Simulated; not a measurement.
**BP (F-43m) under biaxial strain in the (001) plane**

Aim: how do the optical modes of BP (F-43m) shift and split under this strain?

Method: DFT PBE, scalar-relativistic, plane waves, PAW; PAW set soft_1.

Report form: the programs' logs are mostly left out.

## 1. The structure

Symmetry: F-43m, No. 216, cubic system. Conventional cell: a = 4.538 Å, b = 4.538 Å, c = 4.538 Å, α = 90.00°, β = 90.00°, γ = 90.00°. B has 4 P at 1.97 Å nearest. Nearest to P lie 4 B at 1.97 Å. Farther neighbours are not listed.

## 2. Relaxation

The cell and atoms are relaxed, since residual forces and stress would shift the frequencies.

Input file input.yaml:

```yaml
crystal:
  lattice:
    - [0.0, 2.269, 2.269]
    - [2.269, 0.0, 2.269]
    - [2.269, 2.269, 0.0]
  atoms:
    - { symbol: B, position: [0.0, 0.0, 0.0] }
    - { symbol: P, position: [0.75, 0.75, 0.75] }
kpoints:
  mp_grid: { grid: [10, 10, 10] }
hamiltonian:
  xc: pbe
  pseudopotentials: { kind: paw, paw: { folder: soft_1 } }
scf:
  occupations: { method: gaussian, width: 0.02 }
output:
  forces: true
  stress: true
  eigenvalues: true
relax:
  adjacent_minimum: "off"
  f_tol: 0.005
  max_steps: 80
  cell: { stress_tol: 0.05 }
```

Command:

```sh
dft run input.yaml --threads 4 --pin off --max-ram 10240MiB --backend cpu --events-out ev --progress --plain --runs-dir out
```

The job ended after 1.5 s (4 threads of Arm Neoverse V2, shared host; peak memory 0.28 GiB).

The steps of the relaxation:

```tsv
step	energy less that of the first step (eV)	largest force component (eV/Å)	pressure (GPa)	volume (Å³)
1	0.0000	0.0000	1.12	23.36
2	-0.0004	0.0000	0.50	23.45
3	-0.0005	0.0000	0.01	23.52
4*	-0.0005	0.0000	0.01	23.52
```

Relaxation steps marked * repeat the geometry before them on a plane-wave basis chosen anew for their cell, so energy and pressure can jump there.

Forces are held to the 24 operations that the run works with; a distortion that breaks them can't arise in this run.

```tsv
conventional cell, symmetrised	before	after	change
a (Å)	4.538	4.548	+0.2 %
b (Å)	4.538	4.548	+0.2 %
c (Å)	4.538	4.548	+0.2 %
volume (Å³/atom)	11.68	11.76	+0.7 %
```

The relaxed structure:

```xyz
2
Lattice="0.0000 2.2741 2.2741 2.2741 0.0000 2.2741 2.2741 2.2741 0.0000" Properties=species:S:1:pos:R:3 pbc="T T T"
B     0.0000    0.0000    0.0000
P     3.4112    3.4112    3.4112
```

This step gave:

* pressure: 0.01005 GPa
* gap on the k-mesh: 1.252 eV
* volume per atom: 11.76 Å³

In this step the volume went from 11.68 to 11.76 Å³/atom.

## 3. Tight relaxation

Phonons need small forces and stress, so the relaxation is finished with tight tolerances on 12×12×12 k points.

input.yaml, the sections that differ from step 2:

```yaml
crystal:
  lattice:
    - [0.0, 2.2741054671, 2.2741054671]
    - [2.2741054671, 0.0, 2.2741054671]
    - [2.2741054671, 2.2741054671, 0.0]
  atoms:
    - { symbol: B, position: [0.0, 0.0, 0.0] }
    - { symbol: P, position: [0.75, 0.75, 0.75] }
kpoints:
  mp_grid: { grid: [12, 12, 12] }
scf:
  occupations: { method: fixed }
relax:
  adjacent_minimum: "off"
  f_tol: 0.001
  max_steps: 60
  cell: { stress_tol: 0.01 }
# hamiltonian, output: as in step 2
```

Wall time 1.2 s (4 threads); peak memory 0.28 GiB.

Little changed from the start: no atom moved by 0.005 Å and no cell edge by 0.1 %.

This step gave:

```
pressure          : 0.007948 GPa
gap on the k-mesh : 1.249 eV
```

The forces vanish by symmetry and the pressure is 0.008 GPa, within the tolerances set. The cell now holds 11.76 Å³/atom.

## 4. Modes at rest

The modes at rest are the reference of the series, and the response to a field gives the dielectric tensor and the Born charges.

input.yaml, as its differences from that of step 3:

```diff
@@ -16,9 +16,6 @@
 output:
-  forces: true
-  stress: true
   eigenvalues: true
-relax:
-  adjacent_minimum: "off"
-  f_tol: 0.001
-  max_steps: 60
-  cell: { stress_tol: 0.01 }
+phonons:
+  method: dfpt
+  dielectric: true
+  rigid_motions: translations
```

It took 9.9 s on 4 threads; peak memory 0.52 GiB; 36 s of CPU time.

This step gave:

```yaml
sum_rule_residual_before_enforcement: 3.01e-5 eV/Å²
miss_of_the_charge_sum_rule: 7.40e-5 e
estimated_error_of_the_dielectric_tensor: 0.02581
estimated_error_of_the_born_charges: 0.005442 e
point_group: -43m
highest_optical_mode_at_the_zone_centre_no_lo_to_term: 799.6 cm⁻¹
lowest_optical_zone_centre_mode: 799.6 cm⁻¹
mean_high_frequency_dielectric_constant: 9.158
largest_born_charge_third_of_the_trace: -0.4932 e
mean_static_dielectric_constant: 9.257
top_of_the_zone_centre_spectrum_with_the_field: 803.9 cm⁻¹
```

Without the LO-TO term. Patterns of degenerate modes are one choice out of their space. Modes at Γ, with each element's share of the kinetic energy:

```tsv
mode	frequency (cm⁻¹)	symmetry	B %	P %
1	0.0	acoustic	26	74
2	0.0	acoustic	26	74
3	0.0	acoustic	26	74
4	799.6	T2	74	26
5	799.6	T2	74	26
6	799.6	T2	74	26
```

Displacements in mode 5 (799.6 cm⁻¹), the largest set to 1:
```
B1   1.00  0.00  0.00
P2  -0.35  0.00  0.00
```

Optical modes at the zone centre, without and with the macroscopic field of the longitudinal modes; each column is sorted by frequency, so a row need not hold one and the same mode. Modes with and without the field, by row:

```tsv
rank among optical modes	no field (cm⁻¹)	q along (1, 0, 0) (cm⁻¹)
1	799.6	799.6
2	799.6	799.6
3	799.6	803.9
```

Born charge (rows field, columns displacement) (e), principal values of the symmetric part by kind of site:

```tsv
atom	atoms with these values	low	middle	high	mean
B1	1	-0.4932	-0.4932	-0.4932	-0.4932
P2	1	0.4932	0.4932	0.4932	0.4932
```

In full for P2:

```
0.4932 0.0000 0.0000
0.0000 0.4932 0.0000
0.0000 0.0000 0.4932
```

High-frequency dielectric tensor:

```
9.16 0.00 0.00
0.00 9.16 0.00
0.00 0.00 9.16
```

Static dielectric tensor (ions relaxed, fixed cell):

```
9.26 0.00 0.00
0.00 9.26 0.00
0.00 0.00 9.26
```

Transverse modes. Lines of the infrared spectrum (strongest = 100):

```tsv
position (cm⁻¹)	label	relative intensity
800	T2	100
```

Before it was imposed, the acoustic sum rule was missed by 3.0e-5 eV/Å² and the charge sum rule by 7.4e-5 e. Small misses are needed for a sound result but don't prove that mesh and cutoff are converged. The lowest optical mode is real, 800 cm⁻¹.

## 5. Relaxation of a member: biaxial strain of +4 % in the (001) plane

The cell takes a biaxial strain of +4 % in the (001) plane. The strained lengths are held, while the rest of the cell and the atoms relax.

Input file input.yaml:

```yaml
crystal:
  lattice:
    - [0.0, 2.3650696859, 2.2447598232]
    - [2.3650696859, 0.0, 2.2447598232]
    - [2.3650696859, 2.3650696859, 0.0]
  atoms:
    - { symbol: B, position: [0.0, 0.0, 0.0] }
    - { symbol: P, position: [0.75, 0.75, 0.75] }
  conventional_axes: [[-1, 1, 1], [1, -1, 1], [1, 1, -1]]
kpoints:
  mp_grid: { grid: [12, 12, 12] }
hamiltonian:
  xc: pbe
  pseudopotentials: { kind: paw, paw: { folder: soft_1 } }
scf:
  occupations: { method: gaussian, width: 0.02 }
output:
  forces: true
  stress: true
  eigenvalues: true
relax:
  adjacent_minimum: "off"
  f_tol: 0.001
  max_steps: 60
  cell: { stress_tol: 0.01, fix: [a, b, gamma] }
```

Wall time 4.3 s (4 threads); peak memory 0.34 GiB; 16 s of CPU time.

The steps of the relaxation:

```tsv
step	energy less that of the first step (eV)	largest force component (eV/Å)	pressure (GPa)	volume (Å³)
1	0.0000	0.0000	-9.36	25.11
2	-0.0005	0.0000	-8.86	25.01
3	-0.0005	0.0000	-8.81	25.00
4*	-0.0004	0.0000	-8.82	25.00
```

Relaxation steps marked * repeat the geometry before them on a plane-wave basis chosen anew for their cell, so energy and pressure can jump there.

The run keeps the 8 symmetry operations that it works with, so distortions that break them were not tested.

```tsv
conventional cell, symmetrised	before	after	change
a (Å)	3.345	3.345	+0.0 %
b (Å)	3.345	3.345	+0.0 %
c (Å)	4.490	4.470	-0.4 %
volume (Å³/atom)	12.56	12.50	-0.4 %
```

The relaxed structure:

```cif
data_structure
_symmetry_space_group_name_H-M 'P 1'
_symmetry_Int_Tables_number 1
_cell_length_a 3.2540
_cell_length_b 3.2540
_cell_length_c 3.3447
_cell_angle_alpha 59.073
_cell_angle_beta 59.073
_cell_angle_gamma 61.853
_cell_volume 25.00
loop_
_atom_site_label
_atom_site_type_symbol
_atom_site_fract_x
_atom_site_fract_y
_atom_site_fract_z
_atom_site_occupancy
B1 B 0.00000 0.00000 0.00000 1
P2 P 0.75000 0.75000 0.75000 1
```

This step gave:

```yaml
pressure: -8.817 GPa
gap_on_the_k_mesh: 0.5317 eV
volume_per_atom: 12.50 Å³
```

The forces vanish by symmetry.

The cell shrank by 0.4 % in volume.

## 6. Zone-centre modes of the member: biaxial strain of +4 % in the (001) plane

The zone-centre modes follow for biaxial strain of +4 % in the (001) plane, with the response to a field.

input.yaml, the sections that differ from step 5:

```yaml
crystal:
  lattice:
    - [0.0, 2.3650696859, 2.2349221554]
    - [2.3650696859, 0.0, 2.2349221554]
    - [2.3650696859, 2.3650696859, 0.0]
  atoms:
    - { symbol: B, position: [0.0, 0.0, 0.0] }
    - { symbol: P, position: [0.75, 0.75, 0.75] }
scf:
  occupations: { method: fixed }
output:
  eigenvalues: true
phonons:
  method: dfpt
  dielectric: true
  rigid_motions: translations
# kpoints, hamiltonian: as in step 5
# relax: removed
```

Run time: 32 s. Hardware: 4 threads; peak memory 1 GiB; 2 min of CPU time.

Numbers from this step:

| Quantity | Value |
| --- | --- |
| sum-rule residual before enforcement | 7.94e-5 eV/Å² |
| miss of the charge sum rule | 8.08e-5 e |
| estimated error of the dielectric tensor | 0.02661 |
| estimated error of the Born charges | 0.005436 e |
| point group | -42m |
| highest optical mode at the zone centre (no LO-TO term) | 756.0 cm⁻¹ |
| lowest optical zone-centre mode | 744.3 cm⁻¹ |
| mean high-frequency dielectric constant | 9.284 |
| largest Born charge (third of the trace) | -0.2870 e |
| mean static dielectric constant | 9.321 |
| top of the zone-centre spectrum with the field | 758.2 cm⁻¹ |

Without the LO-TO term. Patterns of degenerate modes are one choice out of their space. The modes at Γ (shares of kinetic energy by element, %):

```tsv
mode	frequency (cm⁻¹)	symmetry	B %	P %
1	0.0	acoustic	26	74
2	0.0	acoustic	26	74
3	0.0	acoustic	26	74
4	744.3	E	74	26
5	744.3	E	74	26
6	756.0	B2	74	26
```

Transverse modes. Infrared lines, with heights relative to the strongest:

```tsv
position (cm⁻¹)	label	relative intensity
744	E	100
756	B2	87
```

Without the LO-TO term the lowest optical mode is real, 744 cm⁻¹, and the highest lies at 756.0 cm⁻¹.

## 7. Relaxation of a member: biaxial strain of -4 % in the (001) plane

The cell takes a biaxial strain of -4 % in the (001) plane. The strained lengths are held, while the rest of the cell and the atoms relax.

Input file input.yaml:

```yaml
crystal:
  lattice:
    - [0.0, 2.1831412483, 2.3037280265]
    - [2.1831412483, 0.0, 2.3037280265]
    - [2.1831412483, 2.1831412483, 0.0]
  atoms:
    - { symbol: B, position: [0.0, 0.0, 0.0] }
    - { symbol: P, position: [0.75, 0.75, 0.75] }
  conventional_axes: [[-1, 1, 1], [1, -1, 1], [1, 1, -1]]
kpoints:
  mp_grid: { grid: [12, 12, 12] }
hamiltonian:
  xc: pbe
  pseudopotentials: { kind: paw, paw: { folder: soft_1 } }
scf:
  occupations: { method: gaussian, width: 0.02 }
output:
  forces: true
  stress: true
  eigenvalues: true
relax:
  adjacent_minimum: "off"
  f_tol: 0.001
  max_steps: 60
  cell: { stress_tol: 0.01, fix: [a, b, gamma] }
```

Elapsed: 5.1 s, on 4 threads; peak memory 0.33 GiB; 19 s of CPU time.

The steps of the relaxation:

```tsv
step	energy less that of the first step (eV)	largest force component (eV/Å)	pressure (GPa)	volume (Å³)
1	0.0000	0.0000	12.62	21.96
2	-0.0005	0.0000	11.92	22.03
3	-0.0005	0.0000	11.72	22.05
4*	-0.0005	0.0000	11.72	22.05
5	-0.0005	0.0000	11.72	22.05
6*	-0.0005	0.0000	11.72	22.05
```

Relaxation steps marked * repeat the geometry before them on a plane-wave basis chosen anew for their cell, so energy and pressure can jump there.

Forces are held to the 8 operations that the run works with; a distortion that breaks them can't arise in this run.

```tsv
conventional cell, symmetrised	before	after	change
a (Å)	3.087	3.087	-0.0 %
b (Å)	3.087	3.087	-0.0 %
c (Å)	4.607	4.627	+0.4 %
volume (Å³/atom)	10.98	11.03	+0.4 %
```

The relaxed structure:

```cif
data_structure
_symmetry_space_group_name_H-M 'P 1'
_symmetry_Int_Tables_number 1
_cell_length_a 3.1811
_cell_length_b 3.1811
_cell_length_c 3.0874
_cell_angle_alpha 60.969
_cell_angle_beta 60.969
_cell_angle_gamma 58.062
_cell_volume 22.05
loop_
_atom_site_label
_atom_site_type_symbol
_atom_site_fract_x
_atom_site_fract_y
_atom_site_fract_z
_atom_site_occupancy
B1 B 0.00000 0.00000 0.00000 1
P2 P 0.75000 0.75000 0.75000 1
```

Numbers from this step:

- pressure: 11.72 GPa
- gap on the k-mesh: 0.7072 eV
- volume per atom: 11.03 Å³

The forces vanish by symmetry.

## 8. Zone-centre modes of the member: biaxial strain of -4 % in the (001) plane

The zone-centre modes follow for biaxial strain of -4 % in the (001) plane, with the response to a field.

input.yaml, the sections that differ from step 7:

```yaml
crystal:
  lattice:
    - [0.0, 2.1831412483, 2.3136655105]
    - [2.1831412483, 0.0, 2.3136655105]
    - [2.1831412483, 2.1831412483, 0.0]
  atoms:
    - { symbol: B, position: [0.0, 0.0, 0.0] }
    - { symbol: P, position: [0.75, 0.75, 0.75] }
scf:
  occupations: { method: fixed }
output:
  eigenvalues: true
phonons:
  method: dfpt
  dielectric: true
  rigid_motions: translations
# kpoints, hamiltonian: as in step 7
# relax: removed
```

It took 29 s on 4 threads; peak memory 0.96 GiB; 1.8 min of CPU time.

Numbers from this step:

| Item | Value |
| --- | --- |
| sum-rule residual before enforcement | 2.88e-5 eV/Å² |
| miss of the charge sum rule | 5.94e-4 e |
| estimated error of the dielectric tensor | 0.02744 |
| estimated error of the Born charges | 0.005908 e |
| highest optical mode at the zone centre (no LO-TO term) | 849.4 cm⁻¹ |
| lowest optical zone-centre mode | 848.5 cm⁻¹ |
| mean high-frequency dielectric constant | 9.217 |
| largest Born charge (third of the trace) | -0.6973 e |
| mean static dielectric constant | 9.405 |
| top of the zone-centre spectrum with the field | 857.9 cm⁻¹ |

Without the LO-TO term. Patterns of degenerate modes are one choice out of their space. Modes at Γ, with each element's share of the kinetic energy:

```tsv
mode	frequency (cm⁻¹)	symmetry	B %	P %
1	0.0	acoustic	26	74
2	0.0	acoustic	26	74
3	0.0	acoustic	26	74
4	848.5	E	74	26
5	848.5	E	74	26
6	849.4	B2	74	26
```

Transverse modes. Infrared lines, with heights relative to the strongest:

```tsv
position (cm⁻¹)	relative intensity
848	100
849	43
```

Without the LO-TO term the lowest optical mode is real, 849 cm⁻¹, and the highest lies at 849.4 cm⁻¹.

## 9. All members side by side

The members are set side by side, also those not shown above.

Stress is positive in compression; energies are extrapolated to zero smearing, and E0 is that at rest; the axis is the normal of the plane; the edges not held and the atoms are relaxed in each cell. State of the crystal along the series:

```tsv
strain (%)	in-plane stress (GPa)	free strain along [001] (%)	E - E0 (meV/atom)	gap on mesh (eV)	ε∞ along the axis	ε∞ across the axis, mean	ε0 along the axis	ε0 across the axis, mean	largest Born charge in size, a third of the trace (e)	top mode with the field, highest of q along x, y and z (cm⁻¹)
-4	17.58	1.74	48.51	0.7072	9.821	8.915	9.989	9.113	0.6973	857.9
-3	12.73	1.303	26.76	0.847	9.635	8.959	9.784	9.13	0.6458	844.9
-2	8.193	0.8651	11.67	0.984	9.462	9.015	9.593	9.159	0.5948	831.5
-1	3.958	0.4318	2.867	1.118	9.303	9.081	9.418	9.202	0.5442	817.9
0	0.007948	0	0	1.249	9.158	9.158	9.257	9.257	0.4932	803.9
1	-3.674	-0.4274	2.737	1.061	9.025	9.245	9.11	9.324	0.4421	791.8
2	-7.096	-0.8587	10.74	0.8784	8.904	9.344	8.977	9.404	0.3908	780.2
3	-10.27	-1.29	23.7	0.702	8.797	9.453	8.858	9.498	0.3391	769
4	-13.22	-1.723	41.31	0.5317	8.702	9.575	8.752	9.605	0.287	758.2
```

Without the LO-TO term; optical modes are counted from below at rest and tracked from member to member by their patterns, and modes that stay within 0.3 cm⁻¹ of each other stand once; labels, where given, are those at rest; the edges not held and the atoms are relaxed in each cell. Optical modes along the series:

```tsv
strain (%)	optical mode 1 T2, doublet (cm⁻¹)	optical mode 2 T2, singlet (cm⁻¹)
-4	848.5	849.4
-3	837	836.3
-2	825	823.7
-1	812.5	811.5
0	799.6	799.6
1	786.3	788.1
2	772.6	777
3	758.6	766.3
4	744.3	756
```

Value and slope at zero strain of a cubic (a lower polynomial where under five rows exist) through the rows within 2 % of rest. Slopes at rest:

```tsv
mode	frequency (cm⁻¹)	shift per percent of strain (cm⁻¹)	shift per GPa of compressive stress (cm⁻¹)
optical mode 1 T2, doublet	799.6	-13.11	3.44
optical mode 2 T2, singlet	799.6	-11.68	3.06
```

## 10. Results

```yaml
members: 9
highest_optical_mode_at_the_zone_centre_no_lo_to_term_at_rest: 799.6 cm⁻¹
biaxial_modulus_in_the_001_plane: 381 GPa
optical_mode_1_t2_doublet_shift_per_percent: -13.11 cm⁻¹
optical_mode_2_t2_singlet_shift_per_percent: -11.68 cm⁻¹
```

In words: The stress changes by 3.81 GPa for each percent, a biaxial modulus of 381 GPa in the (001) plane. For each percent the free edge responds with -0.43 %. The strain lowers the symmetry: the level at 799.6 cm⁻¹ splits, into 848.5 and 849.4 cm⁻¹ at -4 %. The fastest shift in the table of slopes is -13.1 cm⁻¹ for each percent (optical mode 1 T2, doublet), or 3.4 cm⁻¹ for each GPa of compressive stress. For small strain, the measured shift of a line that Raman or infrared light can see, divided by its slope, estimates the stress, if the state of stress is of this kind. For infrared-active modes these slopes hold for the transverse lines; longitudinal ones carry the field and shift otherwise. These are harmonic frequencies at zero temperature: anharmonic shifts, linewidths and thermal expansion are left out. Only the zone centre was solved, so an instability at another wavevector cannot show here.

[Logs are printed without paths, hosts, clocks, repeated set-up lines and the standing remarks that a program may print on its own settings, such as how far it seeks lower states.]

[Hosts, paths, dates, database ids (printed as entryN), source tags and the programs' standing remarks are cut or masked in the printed files.]
